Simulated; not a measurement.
# NaCl: band edges, effective masses and transport

Aim: where do the bands of NaCl have their extrema, how heavy are electrons and holes, and what Seebeck coefficient follows?

Program: an electronic-structure code. Level of theory: DFT PBE, scalar-relativistic, plane waves, PAW. Results are calculated unless marked as measured.

Report form: the programs' logs are mostly left out.

The database entry behind the starting cell differs from later determinations by our own check (an axis about 0.4 % short against later determinations), so it need not match the best structure at ambient conditions.

## Step 1: The structure

Symmetry: Fm-3m, No. 225, cubic system. Conventional cell: a = 5.620 Å, b = 5.620 Å, c = 5.620 Å, α = 90.00°, β = 90.00°, γ = 90.00°. Nearest to Na lie 6 Cl at 2.81 Å. Nearest to Cl lie 6 Na at 2.81 Å. Farther neighbours and most contacts between anions are not listed.

## Step 2: A first look on a coarse mesh

A cheap first run: it tells metal from semiconductor and sets the mesh and the occupations of what follows.

Contents of input.yaml:

```yaml
crystal:
  lattice:
    - [0.0, 2.81, 2.81]
    - [2.81, 0.0, 2.81]
    - [2.81, 2.81, 0.0]
  atoms:
    - { symbol: Na, position: [0.0, 0.0, 0.0] }
    - { symbol: Cl, position: [0.5, 0.5, 0.5] }
kpoints:
  mp_grid: { grid: [6, 6, 6] }
hamiltonian:
  xc: pbe
scf:
  occupations: { method: gaussian, width: 0.05 }
output:
  forces: true
  stress: true
  eigenvalues: true
```

The run is started by

```bash
$ dft run input.yaml --threads 8 --pin off --max-ram 16384MiB --backend cpu --events-out ev --progress --plain --runs-dir out
```

Elapsed: 0.41 s, on 8 threads of Arm Neoverse N1, shared host; peak memory 0.35 GiB.

Numbers from this step:

* free energy: -2569.5493 eV
* pressure: 1.045 GPa
* energy per atom: -1284.7746 eV
* volume per atom: 22.19 Å³
* VBM k: 0, 0, 0
* CBM k: 0, 0, 0
* gap on the ground-state mesh: 5.149 eV
* direct gap on the ground-state mesh: 5.149 eV

The cell starts compressed (1.0 GPa), and the mesh shows a gap of 5.15 eV.

## Step 3: Run at the given cell

The cell keeps its given size, so that the results do not carry the functional's error in volume. Symmetry or small forces leave the ions in place.

input.yaml, the sections that differ from step 2:

```yaml
kpoints:
  mp_grid: { grid: [8, 8, 8] }
scf:
  occupations: { method: gaussian, width: 0.02 }
output:
  forces: true
  stress: true
  eigenvalues: true
  populations: true
  write_density: true
  write_potential: true
  elf: true
  volumetric_format: npy
# crystal, hamiltonian: as in step 2
```

Elapsed: 0.57 s, on 8 threads; peak memory 0.38 GiB.

This step gave:

```yaml
pressure: 1.044 GPa
```

Valence density in the ac plane of the conventional cell at fractional y = 0.000, with atoms of Na and Cl within 0.2 Å of it. It is the smooth field of the valence electrons, not physical close to the nuclei.

Values in e/Å³, 16 rows by 16 columns, each cell a mean:
```
13  5  0  0  0  1  1  1  1  2  1  0  0  0  2 10
 2  1  0  0  0  0  1  1  2  1  1  0  0  0  0  2
 0  0  0  0  0  0  0  1  1  0  0  0  0  0  0  0
 0  0  0  0  0  0  0  0  0  0  0  0  0  0  0  0
 0  0  0  0  0  0  0  0  0  0  0  0  0  0  0  0
 1  1  0  0  0  0  0  0  1  0  0  0  0  0  1  1
 2  2  1  0  0  0  1  5  7  2  0  0  0  0  1  2
 0  2  1  0  0  0  2 13 17  7  1  0  0  1  2  1
 1  2  1  0  0  0  2 10 13  5  0  0  0  1  1  1
 2  1  1  0  0  0  0  2  2  1  0  0  0  0  1  1
 1  0  0  0  0  0  0  0  0  0  0  0  0  0  0  1
 0  0  0  0  0  0  0  0  0  0  0  0  0  0  0  0
 0  0  0  0  0  0  0  0  0  0  0  0  0  0  0  0
 1  0  0  0  0  0  1  1  1  1  0  0  0  0  0  0
 7  2  0  0  0  0  1  2  2  2  1  0  0  0  1  5
17  7  1  0  0  1  2  1  0  2  1  0  0  0  2 13
```
Columns run along a (5.6 Å), rows up along c (5.6 Å), edges of the conventional cell, whose origin can differ from the input's. Atoms in or near the plane, at fractional coordinates: Na at (0.00, 0.00), Na at (0.50, 0.50), Cl at (0.50, 0.00), Cl at (0.00, 0.50).

ELF in the ac plane of the conventional cell at fractional y = 0.000, with atoms of Na and Cl within 0.2 Å of it. It is the smooth field of the valence electrons, not physical close to the nuclei.

Values, 16 rows by 16 columns, each cell a mean:
```
0.44 0.57 0.26 0.08 0.54 0.83 0.84 0.64 0.55 0.79 0.86 0.74 0.25 0.10 0.49 0.50
0.52 0.39 0.09 0.07 0.46 0.77 0.86 0.84 0.84 0.86 0.83 0.65 0.20 0.04 0.26 0.49
0.11 0.06 0.02 0.04 0.25 0.59 0.77 0.83 0.84 0.81 0.70 0.42 0.10 0.02 0.04 0.10
0.25 0.24 0.16 0.06 0.07 0.25 0.46 0.54 0.55 0.51 0.35 0.13 0.04 0.10 0.20 0.25
0.75 0.70 0.55 0.26 0.06 0.04 0.07 0.08 0.09 0.08 0.05 0.03 0.13 0.42 0.65 0.74
0.86 0.85 0.78 0.55 0.16 0.02 0.09 0.26 0.31 0.19 0.04 0.05 0.35 0.70 0.83 0.86
0.73 0.83 0.85 0.70 0.24 0.06 0.39 0.57 0.54 0.52 0.19 0.08 0.51 0.81 0.86 0.79
0.38 0.73 0.86 0.75 0.25 0.11 0.52 0.44 0.31 0.54 0.31 0.09 0.55 0.84 0.84 0.55
0.55 0.79 0.86 0.74 0.25 0.10 0.49 0.50 0.44 0.57 0.26 0.08 0.54 0.83 0.84 0.64
0.84 0.86 0.83 0.65 0.20 0.04 0.26 0.49 0.52 0.39 0.09 0.07 0.46 0.77 0.86 0.84
0.84 0.81 0.70 0.42 0.10 0.02 0.04 0.10 0.11 0.06 0.02 0.04 0.25 0.59 0.77 0.83
0.55 0.51 0.35 0.13 0.04 0.10 0.20 0.25 0.25 0.24 0.16 0.06 0.07 0.25 0.46 0.54
0.09 0.08 0.05 0.03 0.13 0.42 0.65 0.74 0.75 0.70 0.55 0.26 0.06 0.04 0.07 0.08
0.31 0.19 0.04 0.05 0.35 0.70 0.83 0.86 0.86 0.85 0.78 0.55 0.16 0.02 0.09 0.26
0.54 0.52 0.19 0.08 0.51 0.81 0.86 0.79 0.73 0.83 0.85 0.70 0.24 0.06 0.39 0.57
0.31 0.54 0.31 0.09 0.55 0.84 0.84 0.55 0.38 0.73 0.86 0.75 0.25 0.11 0.52 0.44
```
Columns run along a (5.6 Å), rows up along c (5.6 Å), edges of the conventional cell, whose origin can differ from the input's. Atoms in or near the plane, at fractional coordinates: Na at (0.00, 0.00), Na at (0.50, 0.50), Cl at (0.50, 0.00), Cl at (0.00, 0.50).

Electrostatic potential energy in the ac plane of the conventional cell at fractional y = 0.000, with atoms of Na and Cl within 0.2 Å of it. With pseudopotentials it is smooth inside the atoms' cores, unlike the true potential.

Values in eV, 16 rows by 16 columns, each cell a mean:
```
-55 -32  -3   4   5   0 -26 -46 -49 -38 -10   4   5   2 -14 -50
-19  -7   2   5   6   4  -8 -26 -30 -17   0   6   6   4  -2 -14
  1   3   5   6   7   7   4   0  -2   2   6   7   7   5   4   2
  5   5   6   7   7   7   6   5   5   6   7   7   7   7   6   5
  4   5   7   7   7   6   5   4   4   4   6   7   7   7   6   4
-13  -5   4   7   6   5   2  -3  -5   0   3   6   7   6   0 -10
-42 -29  -5   5   5   3  -7 -32 -40 -18   0   4   6   2 -17 -38
-53 -42 -13   4   5   1 -19 -55 -57 -40  -5   4   5  -2 -30 -49
-49 -38 -10   4   5   2 -14 -50 -55 -32  -3   4   5   0 -26 -46
-30 -17   0   6   6   4  -2 -14 -19  -7   2   5   6   4  -8 -26
 -2   2   6   7   7   5   4   2   1   3   5   6   7   7   4   0
  5   6   7   7   7   7   6   5   5   5   6   7   7   7   6   5
  4   4   6   7   7   7   6   4   4   5   7   7   7   6   5   4
 -5   0   3   6   7   6   0 -10 -13  -5   4   7   6   5   2  -3
-40 -18   0   4   6   2 -17 -38 -42 -29  -5   5   5   3  -7 -32
-57 -40  -5   4   5  -2 -30 -49 -53 -42 -13   4   5   1 -19 -55
```
Columns run along a (5.6 Å; values clipped at the 3rd and 97th percentile), rows up along c (5.6 Å), edges of the conventional cell, whose origin can differ from the input's. Atoms in or near the plane, at fractional coordinates: Na at (0.00, 0.00), Na at (0.50, 0.50), Cl at (0.50, 0.00), Cl at (0.00, 0.50).

## Step 4: Band mesh and path

Transport needs the bands over the whole zone. They are solved at fixed density on 16×16×16 points, with empty bands.

input.yaml, the sections that differ from step 3:

```yaml
kpoints:
  mp_grid: { grid: [8, 8, 8] }
  band_path:
    path:
      - [[0.0, 0.0, 0.0], [0.5, 0.0, 0.5], [0.625, 0.25, 0.625]]
      - [[0.375, 0.375, 0.75], [0.0, 0.0, 0.0], [0.5, 0.5, 0.5], [0.5, 0.25, 0.75], [0.5, 0.0, 0.5]]
    npoints: 8
scf:
  occupations: { method: gaussian, width: 0.01 }
  n_extra_bands: 8
output:
  eigenvalues: true
  boltztrap: { nscf_kmesh: [16, 16, 16] }
checkpoint:
  read: start.run
  write: ck
  compress: false
  write_wavefunctions: false
  write_every: 100000
# crystal, hamiltonian: as in step 3
```

The job ended after 1.2 s (8 threads; peak memory 0.36 GiB).

Electronic bands along the path, in eV, zero at the Fermi level of the run; v1 is the highest filled band, c1 the lowest empty one:

```
    point     v3     v2     v1    c1    c2
        Γ  -2.57  -2.57  -2.57  2.57  8.47
  halfway  -3.65  -2.90  -2.90  4.55  6.51
        X  -4.26  -3.18  -3.18  4.97  5.46
  halfway  -4.19  -3.35  -3.15  5.21  5.74
        U  -4.00  -3.71  -3.08  5.66  6.46
jump to K  -4.00  -3.71  -3.08  5.66  6.46
  halfway  -3.81  -3.05  -2.73  4.74  7.09
        Γ  -2.57  -2.57  -2.57  2.57  8.47
  halfway  -3.69  -2.71  -2.71  4.05  7.43
        L  -4.53  -2.84  -2.84  4.70  8.14
  halfway  -4.25  -3.35  -2.99  5.76  6.97
        W  -3.78  -3.78  -3.34  6.27  7.12
  halfway  -4.13  -3.37  -3.26  5.49  5.96
        X  -4.26  -3.18  -3.18  4.97  5.46
```

The path shows a direct gap of 5.15 eV (valence top at Γ, conduction bottom at Γ).

## Step 5: Curvature at the band edges

The curvature is taken from levels at small steps around each extremum, in 13 directions and at two step lengths.

input.yaml, the sections that differ from step 4:

```yaml
kpoints:
  mp_grid: { grid: [8, 8, 8] }
output:
  eigenvalues: true
  eigenstates:
    kpoints:
      - [0.0, 0.0, 0.0]
      - [0.0, 0.003577803, 0.003577803]
      - [0.003577803, 0.0, 0.003577803]
      - [0.003577803, 0.003577803, 0.0]
      - [0.002529889, 0.002529889, 0.005059778]
      - [-0.002529889, 0.002529889, 0.0]
      - [0.002529889, 0.005059778, 0.002529889]
      - [-0.002529889, 0.0, 0.002529889]
      [... 98 more points cut here ...]
# crystal, hamiltonian, scf, checkpoint: as in step 4
```

Run time: 0.98 s. Hardware: 8 threads; peak memory 0.36 GiB.

This step gave:

| Item | Value |
| --- | --- |
| gap | 5.149 eV |
| least direct gap at the extrema | 5.149 eV |

Principal masses from central differences at 0.008 and 0.03 1/Å; none where several bands meet, where no mass tensor could be fitted or where the gap at the point is too small for a parabola. Band extrema:

```
      band  point  k1  k2  k3  valleys in the zone  degeneracy  E - E_VBM (eV)  direct gap there (eV)  m1 (m_e)  m2 (m_e)  m3 (m_e)  DOS mass of one valley (m_e)  conductivity mass (m_e)  non-parabolicity (1/eV)
conduction      Γ   0   0   0                    1           1           5.149                  5.149     0.398     0.398     0.398                         0.398                    0.398                        -
   valence      Γ   0   0   0                    1           3               0                  5.149         -         -         -                             -                        -                        -
```

Cartesian directions of the cell. Directional masses, by row:

```
      band  point  branch from the edge  offset from the edge (eV)  m along 100 (m_e)  m along 010 (m_e)  m along 001 (m_e)  m along 110 (m_e)  m along 101 (m_e)  m along 011 (m_e)  m along 111 (m_e)
conduction      Γ                     1                          0              0.398              0.398              0.398              0.398              0.398              0.398              0.398
   valence      Γ                     1                          0                2.8                2.8                2.8                8.5                8.5                8.5               5.06
   valence      Γ                     2                          0                2.8                2.8                2.8               2.79               2.79               2.79               5.06
   valence      Γ                     3                          0              0.631              0.631              0.631              0.547              0.547              0.547              0.524
```

Band alignment, in eV, zero at the valence-band maximum:

```
              energy (eV)
conduction Γ         5.15
   valence Γ         0.00
   valence Γ         0.00
   valence Γ         0.00
```

The refined gap is 5.149 eV, within a few meV of the value on the ground-state mesh. The valence top is threefold here, which spin–orbit coupling would split.

(Part 1 of 2 ends here.)

[Launcher and loader lines and one remark on files are left out of these logs.]

[Logs are printed without paths, hosts, clocks, repeated set-up lines and the standing remarks that a program may print on its own settings, such as how far it seeks lower states.]

[Hosts, paths, dates, database ids (printed as entryN), source tags and the programs' standing remarks are cut or masked in the printed files.]
